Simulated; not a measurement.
# Cost against accuracy in the optics of InBiSe2S (model structure)

Settings are changed, step by step, from a base run on InBiSe2S (model structure). The cell was made here by substitution or stacking, whether or not such a phase is known.

Main program and level: unnamed code; DFT, PBE, plane-wave PAW, default files, scalar-relativistic, independent-particle optical response without local fields.

### 1. Set-up

The cell holds 5 atoms: 1 Bi, 1 In, 2 Se and 1 S. Its edges and angles: a = 4.035 Å, b = 4.035 Å, c = 36.934 Å, α = 90.0°, β = 90.0°, γ = 60.0°. The Se of the upper face replaced by S in a single layer of InBiSe3. Vacuum lies along c. The height across the vacuum is the one that the program set for its solve, not the one typed.

### 2. Relaxation

Spectra hang on bond lengths, so the cell is first brought to its minimum.

This step: DFT, PBE, plane-wave PAW, default files, scalar-relativistic, relaxation.

Input file input.yaml:

```yaml
crystal:
  lattice:
    - [4.03499268, 0.0, 0.0]
    - [2.01749635, 3.49440617, 0.0]
    - [0.0, 0.0, 22.70622217]
  atoms:
    - { symbol: Bi, position: [0.33333333, 0.33333333, 0.42395942] }
    - { symbol: In, position: [0.66666667, 0.66666667, 0.58838353] }
    - { symbol: Se, position: [0.0, 0.0, 0.51001879] }
    - { symbol: Se, position: [0.66666667, 0.66666667, 0.3553934] }
    - { symbol: S, position: [0.33333333, 0.33333333, 0.6446066] }
  periodic: [true, true, false]
kpoints:
  mp_grid: { grid: [8, 8, 1] }
scf:
  occupations: { method: fermi_dirac, width: 0.05 }
hamiltonian:
  xc: pbe
  pseudopotentials: { kind: paw }
output:
  forces: true
  stress: true
relax:
  f_tol: 0.02
  max_steps: 50
  cell: {}
```

Launch:

```console
$ dft run input.yaml --threads 4 --pin off --max-ram 8192MiB --backend cpu --events-out ev --progress --plain --runs-dir out
```

Numbers of over 12 decimals in the logs are rounded to 6 here.

Log:

```text
[...]
cell:  # Å, volume = 521.2303 Å³
    - [4.036798, -5.776086037425131e-9, 0]
    - [2.018399, 3.495970, 0]
    - [0, 0, 36.933878]
  atoms:
    - { symbol: Bi, position: [0.333333, 0.333333, 0.260065] }
    - { symbol: In, position: [0.666667, 0.666667, 0.364475] }
    - { symbol: Se, position: [1.2245307836589129e-18, 0, 0.314754] }
    - { symbol: Se, position: [0.666667, 0.666667, 0.215882] }
    - { symbol: S, position: [0.333333, 0.333333, 0.395522] }
[key lines of the parts left out:]
SCF converged after 8 iterations
Free energy (F): -29836.780949 eV
Fermi energy:    -5.424234 eV
P = ½ c Tr σ = -0.0117 N/m
```

The job ended after 28 s (4 threads of Arm Neoverse V2, shared host; peak memory 0.9 GiB).

With the open boundary the program solves in a cell lengthened to 36.9 Å along the normal; volumes below are of that cell.

Relaxation path:

```csv
step,energy less that of the first step (eV),largest force component (eV/Å),volume (Å³)
1,0.0000,0.9018,520.76
2,0.0257,0.7857,525.22
3,-0.0832,0.0434,523.53
4,-0.0839,0.0114,521.56
5,-0.0840,0.0048,521.23
6*,-0.0840,0.0048,521.23
```

Relaxation steps marked * repeat the geometry before them on a plane-wave basis chosen anew for their cell, so energy and pressure can jump there. Relaxation step 2 was tried and not accepted.

The run keeps the 6 symmetry operations that it works with, so distortions that break them were not tested.

```csv
cell as run,before,after,change
a (Å),4.035,4.037,+0.0 %
b (Å),4.035,4.037,+0.0 %
```

The atoms that moved most (Å, along periodic axes as changes of fractional coordinates times the final cell, across vacuum about the mean position):

```csv
atom,dx,dy,dz,length
In2,0.000,0.000,0.102,0.102
Se4,0.000,0.000,-0.096,0.096
Se3,0.000,0.000,0.045,0.045
S5,0.000,0.000,-0.028,0.028
Bi1,0.000,0.000,-0.021,0.021
```

Final coordinates:

```xyz
5
Lattice="4.0368 0.0000 0.0000 2.0184 3.4960 0.0000 0.0000 0.0000 36.9339" Properties=species:S:1:pos:R:3
Bi    2.0184    1.1653    9.6052
In    4.0368    2.3306   13.4615
Se    0.0000    0.0000   11.6251
Se    4.0368    2.3306    7.9733
S     2.0184    1.1653   14.6082
```

The relaxation ends with a largest force component of 0.0048 eV/Å.

### 3. Spectrum

The spectrum is a sum over vertical transitions between filled and empty bands at the fixed density, so many empty bands are needed.

This step: DFT, PBE, plane-wave PAW, default files, scalar-relativistic, independent-particle optical response without local fields.

Input file input.yaml:

```yaml
crystal:
  lattice:
    - [4.0367982078, -5.8e-09, 0.0]
    - [2.0183991089, 3.495969795, 0.0]
    - [0.0, 0.0, 36.9338783474]
  atoms:
    - { symbol: Bi, position: [0.3333333333, 0.3333333333, 0.2600648435] }
    - { symbol: In, position: [0.6666666667, 0.6666666667, 0.3644752193] }
    - { symbol: Se, position: [0.0, 0.0, 0.3147544965] }
    - { symbol: Se, position: [0.6666666667, 0.6666666667, 0.2158815799] }
    - { symbol: S, position: [0.3333333333, 0.3333333333, 0.3955222609] }
  periodic: [true, true, false]
kpoints:
  mp_grid: { grid: [8, 8, 1] }
scf:
  occupations: { method: fixed }
hamiltonian:
  xc: pbe
  pseudopotentials: { kind: paw }
output:
  optics:
    e_range: [0, 12]
    de: 0.05
    sigma: 0.05
    nscf_kmesh: { grid: [12, 12, 1] }
    bands: { spectra_wanted_up_to: 12 }
```

Log:

```text
[...]
Crystal: 5 atoms, lattice volume = 521.230 Å³
Basis set: ecut = 420 eV, 10215 PW (Γ)
Bands: 40, of which v1, the nominal top of the filled ones, is band 33 counted from 1 (32 counted from 0)
[...]
k-points: 10 of 64 (time reversal used)
[...]
SCF 1 converged in 14 iterations: F = -29836.780947 eV  dr2 = 3.22e-12
[...]
SCF converged after 14 iterations
Free energy (F): -29836.780947 eV
[...]
Fermi energy:    -6.057076 eV
[...]
(head of the table of spectra)
# eps_inf(xx yy zz) = 4.520935 4.520935 3.920013
# eps_inf_bands = all
# eps_inf_summed_bands(xx yy zz) = 4.488503 4.488503 3.887590
# eps_inf_completed(xx yy zz) = 4.520935 4.520935 3.920013
# k_sum = mesh_cells
# eps2_relative_error = 0.0008
# eps_inf_relative_error = 0.0038
# f_sum_n_eff(xx yy zz) = 29.673133 29.673133 29.654509 of n_electrons = 66.000000
# f_sum_n_eff_momentum_only(xx yy zz) = 26.737322 26.737322 26.702377
# n_bands = 94
# n_bands_set_by = photon_energy
# valid_up_to_ev = 18.297887
# evaluated_top_ev = 66.400000
# all_electron_strengths = true
# band_completion = completed
# lanczos_steps = 8
# wanted_up_to_ev = 12.000000
# change_inside_cells = 0.0003 (estimated)
```

Wall time 1.8 min (4 threads); peak memory 1.7 GiB; 6.7 min of CPU time.

Numbers from this step:

```
static polarisability along x                         : 10.35 Å
onset (0.5 % absorbance, or the direct gap if higher) : 1.560 eV
strongest absorbance peak                             : 3.297 eV
peak absorbance                                       : 30.89 %
least direct gap on the mesh                          : 1.493 eV
bands summed                                          : 94
spectra valid up to                                   : 18.30 eV
program's estimate of the k-sum error in Im epsilon   : 0.08 %
electrons in the f-sum                                : 29.67
```

The absorbance of the free sheet, E ∥ x or y has structure finer than the step of the table below, so its rows give means over 0.5 eV, whole bins alone (the curve runs from 0 to 12 eV). Peaks (eV: height): 2.10: 22.8, 3.05: 28.1, 3.30: 30.9, 4.50: 21.5, 5.55: 13.4, 7.70: 18.7.

Table of absorbance of the free sheet, E ∥ x or y by photon energy; means over each step:

```csv
photon energy (eV),"absorbance of the free sheet, E ∥ x or y (%)"
1.0,0
1.5,2.02
2.0,14.9
2.5,13.4
3.0,22.0
3.5,27.3
4.0,19.6
4.5,17.1
5.0,10.7
5.5,10.4
6.0,11.1
6.5,10.9
7.0,11.3
7.5,16.2
8.0,16.1
8.5,12.2
9.0,10.5
9.5,9.55
10.0,7.91
10.5,7.10
11.0,7.17
11.5,6.73
```

### 4. Coarser mesh, 6×6×1

The spectrum is a sum over the zone, so the mesh is the first thing to converge.

Changes to input.yaml since step 3:

```diff
@@ -24,3 +24,3 @@
     sigma: 0.05
-    nscf_kmesh: { grid: [12, 12, 1] }
+    nscf_kmesh: { grid: [6, 6, 1] }
     bands: { spectra_wanted_up_to: 12 }
```

Log:

```text
[...]
Crystal: 5 atoms, lattice volume = 521.230 Å³
Basis set: ecut = 420 eV, 10215 PW (Γ)
Bands: 40, of which v1, the nominal top of the filled ones, is band 33 counted from 1 (32 counted from 0)
[...]
k-points: 10 of 64 (time reversal used)
[...]
SCF 1 converged in 14 iterations: F = -29836.780947 eV  dr2 = 3.22e-12
[...]
SCF converged after 14 iterations
Free energy (F): -29836.780947 eV
[...]
Fermi energy:    -6.057076 eV
[...]
(head of the table of spectra)
# eps_inf(xx yy zz) = 4.520425 4.520425 3.919857
# eps_inf_bands = all
# eps_inf_summed_bands(xx yy zz) = 4.488070 4.488070 3.887541
# eps_inf_completed(xx yy zz) = 4.520425 4.520425 3.919857
# k_sum = mesh_cells
# eps2_relative_error = 0.0025
# eps_inf_relative_error = 0.0038
# f_sum_n_eff(xx yy zz) = 29.684401 29.684401 29.663867 of n_electrons = 66.000000
# f_sum_n_eff_momentum_only(xx yy zz) = 26.732176 26.732176 26.708231
# n_bands = 94
# n_bands_set_by = photon_energy
# valid_up_to_ev = 18.305629
# evaluated_top_ev = 66.700000
# all_electron_strengths = true
# band_completion = completed
# lanczos_steps = 8
# wanted_up_to_ev = 12.000000
# change_inside_cells = 0.0006 (estimated)
```

Elapsed: 50 s, on 4 threads; peak memory 1.7 GiB; 3.2 min of CPU time.

Numbers from this step:

| Item | Value |
| --- | --- |
| strongest absorbance peak | 3.298 eV |
| peak absorbance | 30.84 % |
| spectra valid up to | 18.31 eV |
| program's estimate of the k-sum error in Im epsilon | 0.25 % |
| electrons in the f-sum | 29.68 |

The absorbance of the free sheet has structure finer than the step of the table below, so its rows give means over 0.25 eV, whole bins alone (the curve runs from 0 to 12 eV). Peaks (eV: height): base run 2.100: 22.8, 3.050: 28.1, 3.300: 30.9, 4.500: 21.5, 5.550: 13.4, 7.700: 18.7; coarser mesh, 6×6×1 2.100: 22.7, 3.050: 28.1, 3.300: 30.8, 4.500: 21.5, 5.550: 13.4, 7.700: 18.7.

The runs together. Table of absorbance of the free sheet by photon energy; means over each step:

```csv
photon energy (eV),base run (%),"coarser mesh, 6×6×1 (%)"
1.25,3.9e-5,3.8e-5
1.50,0.644,0.648
1.75,6.61,6.59
2.00,16.5,16.4
2.25,17.8,17.9
2.50,12.2,12.2
2.75,14.3,14.3
3.00,23.6,23.6
3.25,28.2,28.1
3.50,27.5,27.5
3.75,23.3,23.3
4.00,20.4,20.4
4.25,15.3,15.3
4.50,19.2,19.2
4.75,13.5,13.5
5.00,10.9,10.9
5.25,7.74,7.75
5.50,11.0,11.0
5.75,12.1,12.1
6.00,10.5,10.5
6.25,11.3,11.3
6.50,10.7,10.7
6.75,11.2,11.2
7.00,10.6,10.6
7.25,14.6,14.6
7.50,15.2,15.2
7.75,18.0,18.0
8.00,15.4,15.4
8.25,15.4,15.4
8.50,11.7,11.7
8.75,10.4,10.4
9.00,10.7,10.7
9.25,10.5,10.5
9.50,9.26,9.27
9.75,8.49,8.49
10.00,7.88,7.89
10.25,7.39,7.39
10.50,6.74,6.74
10.75,7.77,7.77
11.00,6.88,6.89
11.25,7.13,7.12
11.50,6.73,6.72
11.75,6.66,6.66
```

The static polarisability stays at 10.3 Å, the least direct gap stays at 1.49 eV, the onset stays at 1.56 eV and the strongest peak stays at 3.30 eV, in 47 % of the base run's time.

### 5. Biaxial strain, x +6.0 %, y +6.0 %

How does the response follow a deformation of the cell?

Changes to input.yaml since step 4:

```diff
@@ -2,4 +2,4 @@
   lattice:
-    - [4.0367982078, -5.8e-09, 0.0]
-    - [2.0183991089, 3.495969795, 0.0]
+    - [4.2790061003, -6.1e-09, 0.0]
+    - [2.1395030554, 3.7057279827, 0.0]
     - [0.0, 0.0, 36.9338783474]
@@ -13,3 +13,3 @@
 kpoints:
-  mp_grid: { grid: [8, 8, 1] }
+  mp_grid: { grid: [7, 7, 1] }
 scf:
@@ -24,3 +24,3 @@
     sigma: 0.05
-    nscf_kmesh: { grid: [6, 6, 1] }
+    nscf_kmesh: { grid: [12, 12, 1] }
     bands: { spectra_wanted_up_to: 12 }
```

Log:

```text
[...]
Crystal: 5 atoms, lattice volume = 585.654 Å³
Basis set: ecut = 420 eV, 11421 PW (Γ)
Bands: 40, of which v1, the nominal top of the filled ones, is band 33 counted from 1 (32 counted from 0)
[...]
k-points: 8 of 49 (time reversal used)
[...]
SCF 1 converged in 15 iterations: F = -29836.402696 eV  dr2 = 2.41e-12
[...]
SCF converged after 15 iterations
Free energy (F): -29836.402696 eV
[...]
Fermi energy:    -6.329207 eV
[...]
(head of the table of spectra)
# eps_inf(xx yy zz) = 4.833956 4.833956 4.039459
# eps_inf_bands = all
# eps_inf_summed_bands(xx yy zz) = 4.804025 4.804025 4.009342
# eps_inf_completed(xx yy zz) = 4.833956 4.833956 4.039459
# k_sum = mesh_cells
# eps2_relative_error = 0.0007
# eps_inf_relative_error = 0.0038
# f_sum_n_eff(xx yy zz) = 29.281580 29.281580 29.221420 of n_electrons = 66.000000
# f_sum_n_eff_momentum_only(xx yy zz) = 26.594573 26.594573 26.474828
# n_bands = 98
# n_bands_set_by = photon_energy
# valid_up_to_ev = 18.015837
# evaluated_top_ev = 65.750000
# all_electron_strengths = true
# band_completion = completed
# lanczos_steps = 8
# wanted_up_to_ev = 12.000000
# change_inside_cells = 0.0003 (estimated)
```

Elapsed: 2.1 min, on 4 threads; peak memory 2 GiB; 8.1 min of CPU time.

This step gave:

| Item | Value |
| --- | --- |
| static polarisability along x | 11.27 Å |
| onset (0.5 % absorbance, or the direct gap if higher) | 1.184 eV |
| strongest absorbance peak | 2.922 eV |
| peak absorbance | 35.16 % |
| least direct gap on the mesh | 1.030 eV |
| bands summed | 98 |
| spectra valid up to | 18.02 eV |
| program's estimate of the k-sum error in Im epsilon | 0.07 % |
| electrons in the f-sum | 29.28 |

The atoms keep their fractional positions in the strained cell; they aren't relaxed.

The absorbance of the free sheet has structure finer than the step of the table below, so its rows give means over 0.5 eV, whole bins alone (the curve runs from 0 to 12 eV). Peaks (eV: height): base run 2.10: 22.8, 3.05: 28.1, 3.30: 30.9, 4.50: 21.5, 5.55: 13.4, 7.70: 18.7; biaxial strain, x +6.0 %, y +6.0 % 1.80: 22.6, 2.90: 35.0, 3.55: 25.8, 7.65: 18.5.

The runs together. Table of absorbance of the free sheet by photon energy; means over each step:

```csv
photon energy (eV),base run (%),"biaxial strain, x +6.0 %, y +6.0 % (%)"
0.5,0,0
1.0,0,0.234
1.5,2.02,6.36
2.0,14.9,13.4
2.5,13.4,15.8
3.0,22.0,29.9
3.5,27.3,21.8
4.0,19.6,14.2
4.5,17.1,8.58
5.0,10.7,5.75
5.5,10.4,7.95
6.0,11.1,7.70
6.5,10.9,9.57
7.0,11.3,10.6
7.5,16.2,13.3
8.0,16.1,13.4
8.5,12.2,10.4
9.0,10.5,9.32
9.5,9.55,7.63
10.0,7.91,7.00
10.5,7.10,6.86
11.0,7.17,6.63
11.5,6.73,5.92
```

The static polarisability goes from 10.3 to 11.3 Å, the least direct gap goes from 1.49 to 1.03 eV, the onset goes from 1.56 to 1.18 eV and the strongest peak goes from 3.30 to 2.92 eV, at about the same cost.

### 6. Cost and result

Times are for 4 threads of Arm Neoverse V2, shared host. The runs compared:

```csv
no.,run,least direct gap on the mesh (eV),static polarisability along x (Å),"onset (0.5 % absorbance, or the direct gap if higher) (eV)",strongest absorbance peak (eV),time,memory (GiB)
1,spectrum,1.493,10.35,1.560,3.297,1.8 min,1.7
2,"coarser mesh, 6×6×1",1.493,10.35,1.560,3.298,50 s,1.7
3,"biaxial strain, x +6.0 %, y +6.0 %",1.030,11.27,1.184,2.922,2.1 min,2.0
```

### 7. Outcome

| Item | Value |
| --- | --- |
| static polarisability along x | 10.3 Å |
| onset (0.5 % absorbance, or the direct gap if higher) | 1.56 eV |
| strongest absorbance peak | 3.30 eV |
| peak absorbance | 30.9 % |

In words: The static polarisability moves most in “biaxial strain, x +6.0 %, y +6.0 %” (+9 %). It changes by under 1 % in “coarser mesh, 6×6×1”. In the base run the highest peak of the absorbance is 30.9 % of normally incident light, at 3.30 eV (E ∥ x, up to 12 eV). Across the runs of step 6 the least direct gap on the mesh runs from 1.03 eV (biaxial strain, x +6.0 %, y +6.0 %) to 1.49 eV (spectrum), while the wall time spans a factor of 2.5. Excitons and phonon-assisted transitions are missing, and so are local fields; PBE gaps are as a rule too small, which pulls the onset down and the polarisability up, while the missing spin-orbit coupling works the other way with such heavy atoms. In the base run ε includes the program's bounded estimate of what the bands above those summed add. Spin-orbit coupling is left out although heavy atoms are present. In the base run the cell is 36.9 Å high, and the in-plane polarisability is (ε − 1) times that height over 4π; a run in another cell uses its own height.

[Logs are printed without paths, hosts, clocks, repeated set-up lines and the standing remarks that a program may print on its own settings, such as how far it seeks lower states.]

[Hosts, paths, dates, database ids (printed as entryN), source tags and the programs' standing remarks are cut or masked in the printed files.]
